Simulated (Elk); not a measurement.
# Cost against accuracy in the optics of Si2Mo

How far do the settings move the optical read-outs of Si2Mo? The cell comes from an older database entry, whose edges can differ from later determinations, mostly by under a per cent.

Program: Elk 11.2.3 (patched build). Level of theory: DFT, LDA, all-electron APW+lo, Dirac cores, scalar-relativistic bands, independent-particle optical response without local fields. Results are calculated unless marked as measured.

The database entry behind the starting cell is an old determination (1927), so it need not match the best structure at ambient conditions.

## Step 1: The structure

It takes space group I4/mmm (No. 139, tetragonal). Conventional cell: a = 3.200 Å, b = 3.200 Å, c = 7.861 Å, α = 90.00°, β = 90.00°, γ = 90.00°. Mo has 10 Si at 2.62 Å nearest. Nearest to Si lie 5 Si at 2.61 to 2.63 Å and 5 Mo at 2.62 Å. Farther neighbours are not listed.

## Step 2: Ground state

The self-consistent density comes first; it also tells whether there is a gap, which decides the occupations and the need for a Drude term.

This step: DFT, LDA, all-electron APW+lo, Dirac cores, scalar-relativistic bands, ground state (Elk 11.2.3 (patched build)).

elk.in reads:

```
tasks
  0
  120

xctype
  3

nempty
  9

lorbcnd
  .true.

rgkmax
  7.0

swidth
  0.0018375

maxscl
  100

epsengy
  1e-05

sppath
  './'

avec
  -3.023561799401 3.023561799401 7.427568532842
  3.023561799401 -3.023561799401 7.427568532842
  3.023561799401 3.023561799401 -7.427568532842

atoms
  2
  'Mo.in'
  1
  0.000000000000 0.000000000000 0.000000000000   0.000 0.000 0.000
  'Si.in'
  2
  0.667000000000 0.667000000000 0.000000000000   0.000 0.000 0.000
  0.333000000000 0.333000000000 0.000000000000   0.000 0.000 0.000

ngridk
  11 11 11
```

On the command line:

```sh
> OMP_NUM_THREADS=4 elk
```

Numbers of over 12 decimals in the logs are rounded to 6 here.

The log of the run:

```text
┌─────────────────────────┐
│ Elk code version 11.2.3 │
└─────────────────────────┘

All units are atomic (Hartree, Bohr, etc.)

┌─────────────────────────────────────────────────┐
│ Ground-state run starting from atomic densities │
└─────────────────────────────────────────────────┘

Lattice vectors :
  -3.023561799       3.023561799       7.427568533
   3.023561799      -3.023561799       7.427568533
   3.023561799       3.023561799      -7.427568533

Reciprocal lattice vectors :
  0.1548276418E-18   1.039037024      0.4229638057
[...]
muffin-tins (core leakage)
  species : 1 (Mo)
[...]
species : 2 (Si)
   atom 1                    :    12.34728590     (  0.1383471370E-02)
   atom 2                    :    12.34728590     (  0.1383471370E-02)
 total in muffin-tins        :    65.56614393
 total calculated charge     :    69.99707253
 total charge                :    70.00000000
 error                       :   0.2927468884E-02

┌──────────────────────────────┐
│ Self-consistent loop stopped │
└──────────────────────────────┘

Warning : core states of species 2 leak from the muffin-tin :   0.1383471370E-02

Wrote STATE.OUT
[key lines of the parts left out:]
total energy                :     -4623.5757716295
```

It took 21 s on 4 threads of Arm Neoverse V1, shared host; peak memory 0.12 GiB.

This step gave:

* total energy: -4624 Ha
* Fermi energy: 11.71 eV
* DOS at the Fermi level: 0.3768 states/eV/cell

There are states at the Fermi level within the smearing, so the occupations stay smeared and the carriers get a Drude term.

## Step 3: Independent particles

With the density converged, the vertical transitions are summed over the zone.

This step: DFT, LDA, all-electron APW+lo, Dirac cores, scalar-relativistic bands, independent-particle optical response without local fields (Elk 11.2.3 (patched build)).

elk.in: that of step 2 with these lines changed.

```diff
@@ -1,4 +1,10 @@
 tasks
-  0
-  120
+  121
+
+optcomp
+  1 1
+  3 3
+
+intraband
+  .true.
 
@@ -17,9 +23,7 @@
 swidth
-  0.0018375
+  0.0055124
 
-maxscl
-  100
-
-epsengy
-  1e-05
+wplot
+  400 100 0
+  0.0 0.58799
```

On the command line:

```sh
> OMP_NUM_THREADS=4 elk
```

The log of the run:

```text
┌─────────────────────────────────┐
│ Elk code version 11.2.3 started │
└─────────────────────────────────┘

┌────────────────────┐
│ Current task : 121 │
└────────────────────┘

Info(dielectric):
 dielectric tensor written to EPSILON_ij.OUT
 optical conductivity written to SIGMA_ij.OUT
 plasma frequency written to PLASMA_ij.OUT
 for components
  i = 1, j = 1
  i = 3, j = 3

┌──────────────────┐
│ Elk code stopped │
└──────────────────┘
```

Run time: 3.5 s. Hardware: 4 threads; peak memory 0.04 GiB; 14 s of CPU time.

Numbers from this step:

- Drude plasma energy, first axis: 2.427 eV

Sum at mesh points, not converged in k. The Im ε by photon energy; read off at these points:

```csv
photon energy (eV),E ∥ x,E ∥ z
0.50,9.77,11.7
1.00,5.49,4.27
1.50,5.81,10.0
2.00,5.58,16.3
2.50,13.5,37.3
2.72,15.3,41.0
3.00,15.8,33.9
3.50,21.8,24.0
3.88,31.5,22.0
4.00,30.3,20.2
4.50,23.0,16.9
5.00,21.1,13.9
5.50,23.0,16.9
6.00,20.6,20.0
6.50,15.3,19.0
7.00,11.7,15.8
7.50,8.05,10.2
8.00,5.87,6.27
8.50,4.86,4.48
9.00,4.06,3.82
9.50,3.48,2.68
10.00,2.38,1.83
10.50,1.83,1.75
11.00,1.63,1.17
11.50,1.45,1.02
12.00,1.23,0.827
12.50,1.20,0.714
13.00,0.968,0.652
13.50,0.838,0.660
14.00,0.696,0.542
14.50,0.635,0.490
15.00,0.511,0.429
15.50,0.503,0.366
```

The Im ε (E ∥ x) has its highest peak at 3.88 eV.

## Step 4: Ground state with PBE

The potential changes, so the ground state is converged anew from the last density.

This step: DFT, PBE, all-electron APW+lo, Dirac cores, scalar-relativistic bands, ground state (Elk 11.2.3 (patched build)).

elk.in: that of step 3 with these lines changed.

```diff
@@ -1,13 +1,7 @@
 tasks
-  121
-
-optcomp
-  1 1
-  3 3
-
-intraband
-  .true.
+  1
+  120
 
 xctype
-  3
+  20
 
@@ -23,7 +17,9 @@
 swidth
-  0.0055124
+  0.0018375
 
-wplot
-  400 100 0
-  0.0 0.58799
+maxscl
+  100
+
+epsengy
+  1e-05
```

On the command line:

```sh
> OMP_NUM_THREADS=4 elk
```

The log of the run:

```text
                 :     -3.360692
 electron entropic           :    -0.10558921884990E-03
 total energy                :     -4627.8581037284

Density of states at Fermi energy :    10.25323092
 (states/Hartree/unit cell)

Estimated indirect band gap :   0.6535487152E-03
 from k-point 113 to k-point 121
Estimated direct band gap   :   0.1371186672E-01
 at k-point 123

Charges :
 core                        :    48.00000000
 valence                     :    22.00000000
 interstitial                :    4.434236340
[...]
muffin-tins (core leakage)
  species : 1 (Mo)
[...]
species : 2 (Si)
   atom 1                    :    12.33313584     (  0.1353524268E-02)
   atom 2                    :    12.33313584     (  0.1353524268E-02)
 total in muffin-tins        :    65.52336772
 total calculated charge     :    69.99712208
 total charge                :    70.00000000
 error                       :   0.2877917359E-02

┌──────────────────────────────┐
│ Self-consistent loop stopped │
└──────────────────────────────┘

Warning : core states of species 2 leak from the muffin-tin :   0.1353524268E-02

Wrote STATE.OUT
[key lines of the parts left out:]
total energy                :     -4629.7119682360
```

Run time: 26 s. Hardware: 4 threads; peak memory 0.12 GiB; 92 s of CPU time.

This step gave:

```
total energy           : -4630 Ha
Fermi energy           : 11.97 eV
DOS at the Fermi level : 0.3826 states/eV/cell
```

## Step 5: Functional PBE

Another local or semilocal functional on the same cell shows how much of the result is the choice of functional.

This step: DFT, PBE, all-electron APW+lo, Dirac cores, scalar-relativistic bands, independent-particle optical response without local fields (Elk 11.2.3 (patched build)).

elk.in: that of step 4 with these lines changed.

```diff
@@ -1,4 +1,10 @@
 tasks
-  1
-  120
+  121
+
+optcomp
+  1 1
+  3 3
+
+intraband
+  .true.
 
@@ -17,9 +23,7 @@
 swidth
-  0.0018375
+  0.0055124
 
-maxscl
-  100
-
-epsengy
-  1e-05
+wplot
+  400 100 0
+  0.0 0.58799
```

On the command line:

```sh
> OMP_NUM_THREADS=4 elk
```

The log of the run:

```text
┌─────────────────────────────────┐
│ Elk code version 11.2.3 started │
└─────────────────────────────────┘

Info(readinput): the functional depends on the density's gradient
 muffin-tin radial points multiplied by    2.00000
 (not where nrmtscf is given)

┌────────────────────┐
│ Current task : 121 │
└────────────────────┘

Info(dielectric):
 dielectric tensor written to EPSILON_ij.OUT
 optical conductivity written to SIGMA_ij.OUT
 plasma frequency written to PLASMA_ij.OUT
 for components
  i = 1, j = 1
  i = 3, j = 3

┌──────────────────┐
│ Elk code stopped │
└──────────────────┘
```

It took 3.5 s on 4 threads; peak memory 0.04 GiB; 14 s of CPU time.

This step gave:

| Property | Result |
| --- | --- |
| Drude plasma energy, first axis | 2.401 eV |

The runs together, line E ∥ x. Im ε, E ∥ x against photon energy; read off at these points:

```csv
photon energy (eV),base run,functional PBE
0.50,9.77,9.59
1.00,5.49,5.52
1.50,5.81,5.74
2.00,5.58,5.25
2.50,13.5,13.4
3.00,15.8,15.1
3.50,21.8,20.1
3.88,31.5,30.5
3.92,31.1,30.7
4.00,30.3,30.0
4.50,23.0,23.7
5.00,21.1,21.0
5.50,23.0,23.5
6.00,20.6,21.1
6.50,15.3,15.3
7.00,11.7,12.1
7.50,8.05,8.30
8.00,5.87,5.90
8.50,4.86,4.92
9.00,4.06,4.14
9.50,3.48,3.51
10.00,2.38,2.53
10.50,1.83,1.85
11.00,1.63,1.63
11.50,1.45,1.47
12.00,1.23,1.25
12.50,1.20,1.21
13.00,0.968,0.964
13.50,0.838,0.848
14.00,0.696,0.707
14.50,0.635,0.627
15.00,0.511,0.500
15.50,0.503,0.515
```

The Drude plasma energy along the first axis goes from 2.43 to 2.40 eV, at about the same cost with the bands' step included (this step alone took 3.5 s, against 3.5 s).

## Step 6: Ground state with TB-mBJ

This step: DFT, mBJ, all-electron APW+lo, Dirac cores, scalar-relativistic bands, ground state (Elk 11.2.3 (patched build)).

elk.in: that of step 5 with these lines changed.

```diff
@@ -1,13 +1,10 @@
 tasks
-  121
-
-optcomp
-  1 1
-  3 3
-
-intraband
-  .true.
+  1
+  120
 
 xctype
-  20
+  100 208 12
+
+metagga
+  .true.
 
@@ -23,7 +20,9 @@
 swidth
-  0.0055124
+  0.0018375
 
-wplot
-  400 100 0
-  0.0 0.58799
+maxscl
+  100
+
+epsengy
+  1e-05
```

On the command line:

```sh
> OMP_NUM_THREADS=4 elk
```

The log of the run:

```text
4459.6206371151

Density of states at Fermi energy :    10.44061261
 (states/Hartree/unit cell)

Estimated indirect band gap :   0.4594334784E-02
 from k-point 120 to k-point 117
Estimated direct band gap   :   0.1392957415E-01
 at k-point 123

Charges :
 core                        :    48.00000000
 valence                     :    22.00000000
 interstitial                :    4.475896889
 muffin-tins (core leakage)
  species : 1 (Mo)
   atom 1                    :    40.85948141     (  0.2787390230E-06)
  species : 2 (Si)
[...]
muffin-tins (core leakage)
  species : 1 (Mo)
[...]
species : 2 (Si)
   atom 1                    :    12.30757578     (  0.1186763477E-02)
   atom 2                    :    12.30757578     (  0.1186763477E-02)
 total in muffin-tins        :    65.54224677
 total calculated charge     :    69.99745020
 total charge                :    70.00000000
 error                       :   0.2549799979E-02

Tran-Blaha '09 constant c :    1.035440244

┌──────────────────────────────┐
│ Self-consistent loop stopped │
└──────────────────────────────┘

Warning : core states of species 2 leak from the muffin-tin :   0.1186763477E-02

Wrote STATE.OUT
[key lines of the parts left out:]
total energy                :     -4463.7966932981
```

The job ended after 2.2 min (4 threads; peak memory 0.22 GiB; 8 min of CPU time).

Numbers from this step:

```
Fermi energy           : 11.52 eV
DOS at the Fermi level : 0.3495 states/eV/cell
```

## Step 7: Functional TB-mBJ

TB-mBJ opens gaps towards measured values at semilocal cost, and tends to narrow the bands.

This step: DFT, mBJ, all-electron APW+lo, Dirac cores, scalar-relativistic bands, independent-particle optical response without local fields (Elk 11.2.3 (patched build)).

elk.in: that of step 6 with these lines changed.

```diff
@@ -1,4 +1,10 @@
 tasks
-  1
-  120
+  121
+
+optcomp
+  1 1
+  3 3
+
+intraband
+  .true.
 
@@ -20,9 +26,7 @@
 swidth
-  0.0018375
+  0.0055124
 
-maxscl
-  100
-
-epsengy
-  1e-05
+wplot
+  400 100 0
+  0.0 0.58799
```

On the command line:

```sh
> OMP_NUM_THREADS=4 elk
```

The log of the run:

```text
┌─────────────────────────────────┐
│ Elk code version 11.2.3 started │
└─────────────────────────────────┘

Info(readinput): parameters set by metagga option
 lmaxi : 2
 gmaxvr :    16.00000000
 nrmtscf :    3.000000000
 msmgmt : 4
 epspot :    1000000.000
 epsengy :   0.1000000000E-05
 rminall :   0.1000000000E-04

┌────────────────────┐
│ Current task : 121 │
└────────────────────┘

Info(dielectric):
 dielectric tensor written to EPSILON_ij.OUT
 optical conductivity written to SIGMA_ij.OUT
 plasma frequency written to PLASMA_ij.OUT
 for components
  i = 1, j = 1
  i = 3, j = 3

┌──────────────────┐
│ Elk code stopped │
└──────────────────┘
```

Elapsed: 3.7 s, on 4 threads; peak memory 0.05 GiB.

This step gave:

| Property | Result |
| --- | --- |
| Drude plasma energy, first axis | 2.181 eV |

TB-mBJ gaps from this build of Elk lie 0.1 to 0.25 eV off published all-electron values in test cases.

The runs together, line E ∥ x. Im ε, E ∥ x against photon energy; read off at these points:

```csv
photon energy (eV),base run,functional TB-mBJ
0.50,9.77,10.9
1.00,5.49,6.13
1.50,5.81,4.59
2.00,5.58,5.17
2.50,13.5,12.7
3.00,15.8,13.8
3.50,21.8,19.7
3.88,31.5,29.8
4.00,30.3,30.1
4.50,23.0,24.6
5.00,21.1,21.0
5.50,23.0,23.8
6.00,20.6,21.6
6.50,15.3,15.1
7.00,11.7,11.8
7.50,8.05,8.06
8.00,5.87,5.83
8.50,4.86,4.98
9.00,4.06,4.21
9.50,3.48,3.54
10.00,2.38,2.45
10.50,1.83,1.80
11.00,1.63,1.54
11.50,1.45,1.45
12.00,1.23,1.31
12.50,1.20,1.23
13.00,0.968,0.980
13.50,0.838,0.855
14.00,0.696,0.698
14.50,0.635,0.683
15.00,0.511,0.501
15.50,0.503,0.544
```

The Drude plasma energy along the first axis goes from 2.43 to 2.18 eV, at 5.4 times the base run's time with the bands' step included (this step alone took 3.7 s, against 3.5 s).

## Step 8: Ground state with TB-mBJ and spin-orbit coupling

This step: DFT, mBJ, all-electron APW+lo, Dirac cores, scalar-relativistic bands with second-variational spin-orbit coupling, ground state (Elk 11.2.3 (patched build)).

elk.in: that of step 7 with these lines changed.

```diff
@@ -1,10 +1,4 @@
 tasks
-  121
-
-optcomp
-  1 1
-  3 3
-
-intraband
-  .true.
+  1
+  120
 
@@ -25,8 +19,16 @@
 
+spinorb
+  .true.
+
+cmagz
+  .true.
+
 swidth
-  0.0055124
+  0.0018375
 
-wplot
-  400 100 0
-  0.0 0.58799
+maxscl
+  100
+
+epsengy
+  1e-05
```

On the command line:

```sh
> OMP_NUM_THREADS=4 elk
```

The log of the run:

```text
   0.4512314172E-04 (  0.1000000000E-04)

[... 36 loops left out ...]

┌──────────────────┐
│ Loop number : 39 │
└──────────────────┘

Energies :
 Fermi                       :     0.423590
 sum of occupied eigenvalues :     -2724.6147105796
 electron kinetic            :      4781.0632349395
 core electron kinetic       :      4674.9002287287
 Coulomb                     :     -9244.8620409136
 Coulomb potential           :     -7280.0680036353
 nuclear-nuclear             :     -610.29521233658
[...]
error                       :   0.2549606993E-02

Moments :
 interstitial                :   0.3155397888E-22
 muffin-tins
  species : 1 (Mo)
   atom 1                    :  -0.4212222250E-22
  species : 2 (Si)
   atom 1                    :  -0.3529914984E-23
   atom 2                    :  -0.3529914984E-23
 total in muffin-tins        :  -0.4918205246E-22
 total moment                :  -0.1762807358E-22

Tran-Blaha '09 constant c :    1.035465740

┌──────────────────────────────┐
│ Self-consistent loop stopped │
└──────────────────────────────┘

Warning : core states of species 2 leak from the muffin-tin :   0.1186739929E-02

Wrote STATE.OUT
[key lines of the parts left out:]
total energy                :     -4463.7988931885
```

Elapsed: 20 min, on 4 threads; peak memory 0.58 GiB.

Read-outs, printed or worked out from the files:

```
Fermi energy           : 11.53 eV
DOS at the Fermi level : 0.3489 states/eV/cell
total moment           : -1.76e-23 μB
```

## Step 9: Spin-orbit coupling, TB-mBJ

Does spin-orbit coupling matter here? It needs spinor wave functions, so it costs several times more.

This step: DFT, mBJ, all-electron APW+lo, Dirac cores, scalar-relativistic bands with second-variational spin-orbit coupling, independent-particle optical response without local fields (Elk 11.2.3 (patched build)).

elk.in: that of step 8 with these lines changed.

```diff
@@ -1,4 +1,10 @@
 tasks
-  1
-  120
+  121
+
+optcomp
+  1 1
+  3 3
+
+intraband
+  .true.
 
@@ -26,9 +32,7 @@
 swidth
-  0.0018375
+  0.0055124
 
-maxscl
-  100
-
-epsengy
-  1e-05
+wplot
+  400 100 0
+  0.0 0.58799
```

On the command line:

```sh
> OMP_NUM_THREADS=4 elk
```

The log of the run:

```text
┌─────────────────────────────────┐
│ Elk code version 11.2.3 started │
└─────────────────────────────────┘

Info(readinput): parameters set by metagga option
 lmaxi : 2
 gmaxvr :    16.00000000
 nrmtscf :    3.000000000
 msmgmt : 4
 epspot :    1000000.000
 epsengy :   0.1000000000E-05
 rminall :   0.1000000000E-04

┌────────────────────┐
│ Current task : 121 │
└────────────────────┘

Warning(chksvso): spin-orbit splittings by the second variation are low [figures from our tests cut]: local-orbitals by j (lorbdm 7 and 8, zora) mend levels alone

Warning(init1): few empty states an atom for a second variation :    9.000000000
 they are its basis, with spin, DFT+U, afieldc (12 by default), in Hartree-Fock and RDMFT; 30 and more for pressures

Info(dielectric):
 dielectric tensor written to EPSILON_ij.OUT
 optical conductivity written to SIGMA_ij.OUT
 plasma frequency written to PLASMA_ij.OUT
 for components
  i = 1, j = 1
  i = 3, j = 3

┌──────────────────┐
│ Elk code stopped │
└──────────────────┘
```

It took 13 s on 4 threads; peak memory 0.05 GiB.

Read-outs, printed or worked out from the files:

```
Drude plasma energy, first axis : 2.173 eV
```

TB-mBJ gaps from this build of Elk lie 0.1 to 0.25 eV off published all-electron values in test cases.

The runs together, line E ∥ x. Table of Im ε, E ∥ x by photon energy; read off at these points:

```csv
photon energy (eV),functional TB-mBJ,"spin-orbit coupling, TB-mBJ"
0.50,10.9,10.8
1.00,6.13,6.19
1.50,4.59,4.57
2.00,5.17,5.22
2.50,12.7,12.8
3.00,13.8,13.9
3.50,19.7,19.9
4.00,30.1,30.0
4.50,24.6,24.6
5.00,21.0,21.0
5.50,23.8,23.8
5.56,23.9,23.9
6.00,21.6,21.4
6.50,15.1,15.2
7.00,11.8,11.8
7.50,8.06,8.08
8.00,5.83,5.84
8.50,4.98,4.99
9.00,4.21,4.20
9.50,3.54,3.53
10.00,2.45,2.45
10.50,1.80,1.80
11.00,1.54,1.54
11.50,1.45,1.45
12.00,1.31,1.31
12.50,1.23,1.23
13.00,0.980,0.981
13.50,0.855,0.854
14.00,0.698,0.699
14.50,0.683,0.683
15.00,0.501,0.502
15.50,0.544,0.544
```

Against “functional TB-mBJ”: The Drude plasma energy along the first axis goes from 2.18 to 2.17 eV, at 8.9 times that run's time with the bands' step included (this step alone took 13 s, against 3.7 s).

## Step 10: The ladder

Times include the step that made the bands; memory is that of the last step alone.

Times are for 4 threads of Arm Neoverse V1, shared host. The runs compared:

```csv
no.,run,"Drude plasma energy, first axis (eV)",time,memory (GiB)
1,independent particles,2.427,25 s,0.04
2,functional PBE,2.401,30 s,0.04
3,functional TB-mBJ,2.181,2.2 min,0.05
4,"spin-orbit coupling, TB-mBJ",2.173,20 min,0.05
```

## Step 11: Summary of results

```yaml
drude_plasma_energy_first_axis: 2.43 eV
```

The Drude plasma energy along the first axis moves most in “functional TB-mBJ” (-10 %) and “functional PBE” (-1 %). It changes by under 1 % in “spin-orbit coupling, TB-mBJ, against functional TB-mBJ”. Along x the bare Drude plasma energy is 2.4 eV; Re ε first rises through zero at 0.50 eV, far lower, because interband transitions screen the carriers. Im ε is 9.7 there, so the loss peak at that energy is weak. Across the runs of step 10 the Drude plasma energy, first axis runs from 2.17 eV (spin-orbit coupling, TB-mBJ) to 2.43 eV (independent particles), while the wall time spans a factor of 48. The carriers' damping of 0.15 eV is typed, not computed; at 0.8 eV the carriers give 28 % of Im ε along the first axis; the rest comes from the sum over bands, which at low energy also holds close bands and the noise of the mesh. In the base run the sum runs over mesh points 0.25 Å⁻¹ apart with no interpolation, so peaks are partly noise of the mesh, and the Drude plasma energy, a sum over the Fermi surface, isn't converged.

[Machine, clock and banner lines and Python warnings are left out of the logs.]

[Logs are printed without paths, hosts, clocks, repeated set-up lines and the standing remarks that a program may print on its own settings, such as how far it seeks lower states.]

[Hosts, paths, dates, database ids (printed as entryN), source tags and the programs' standing remarks are cut or masked in the printed files.]
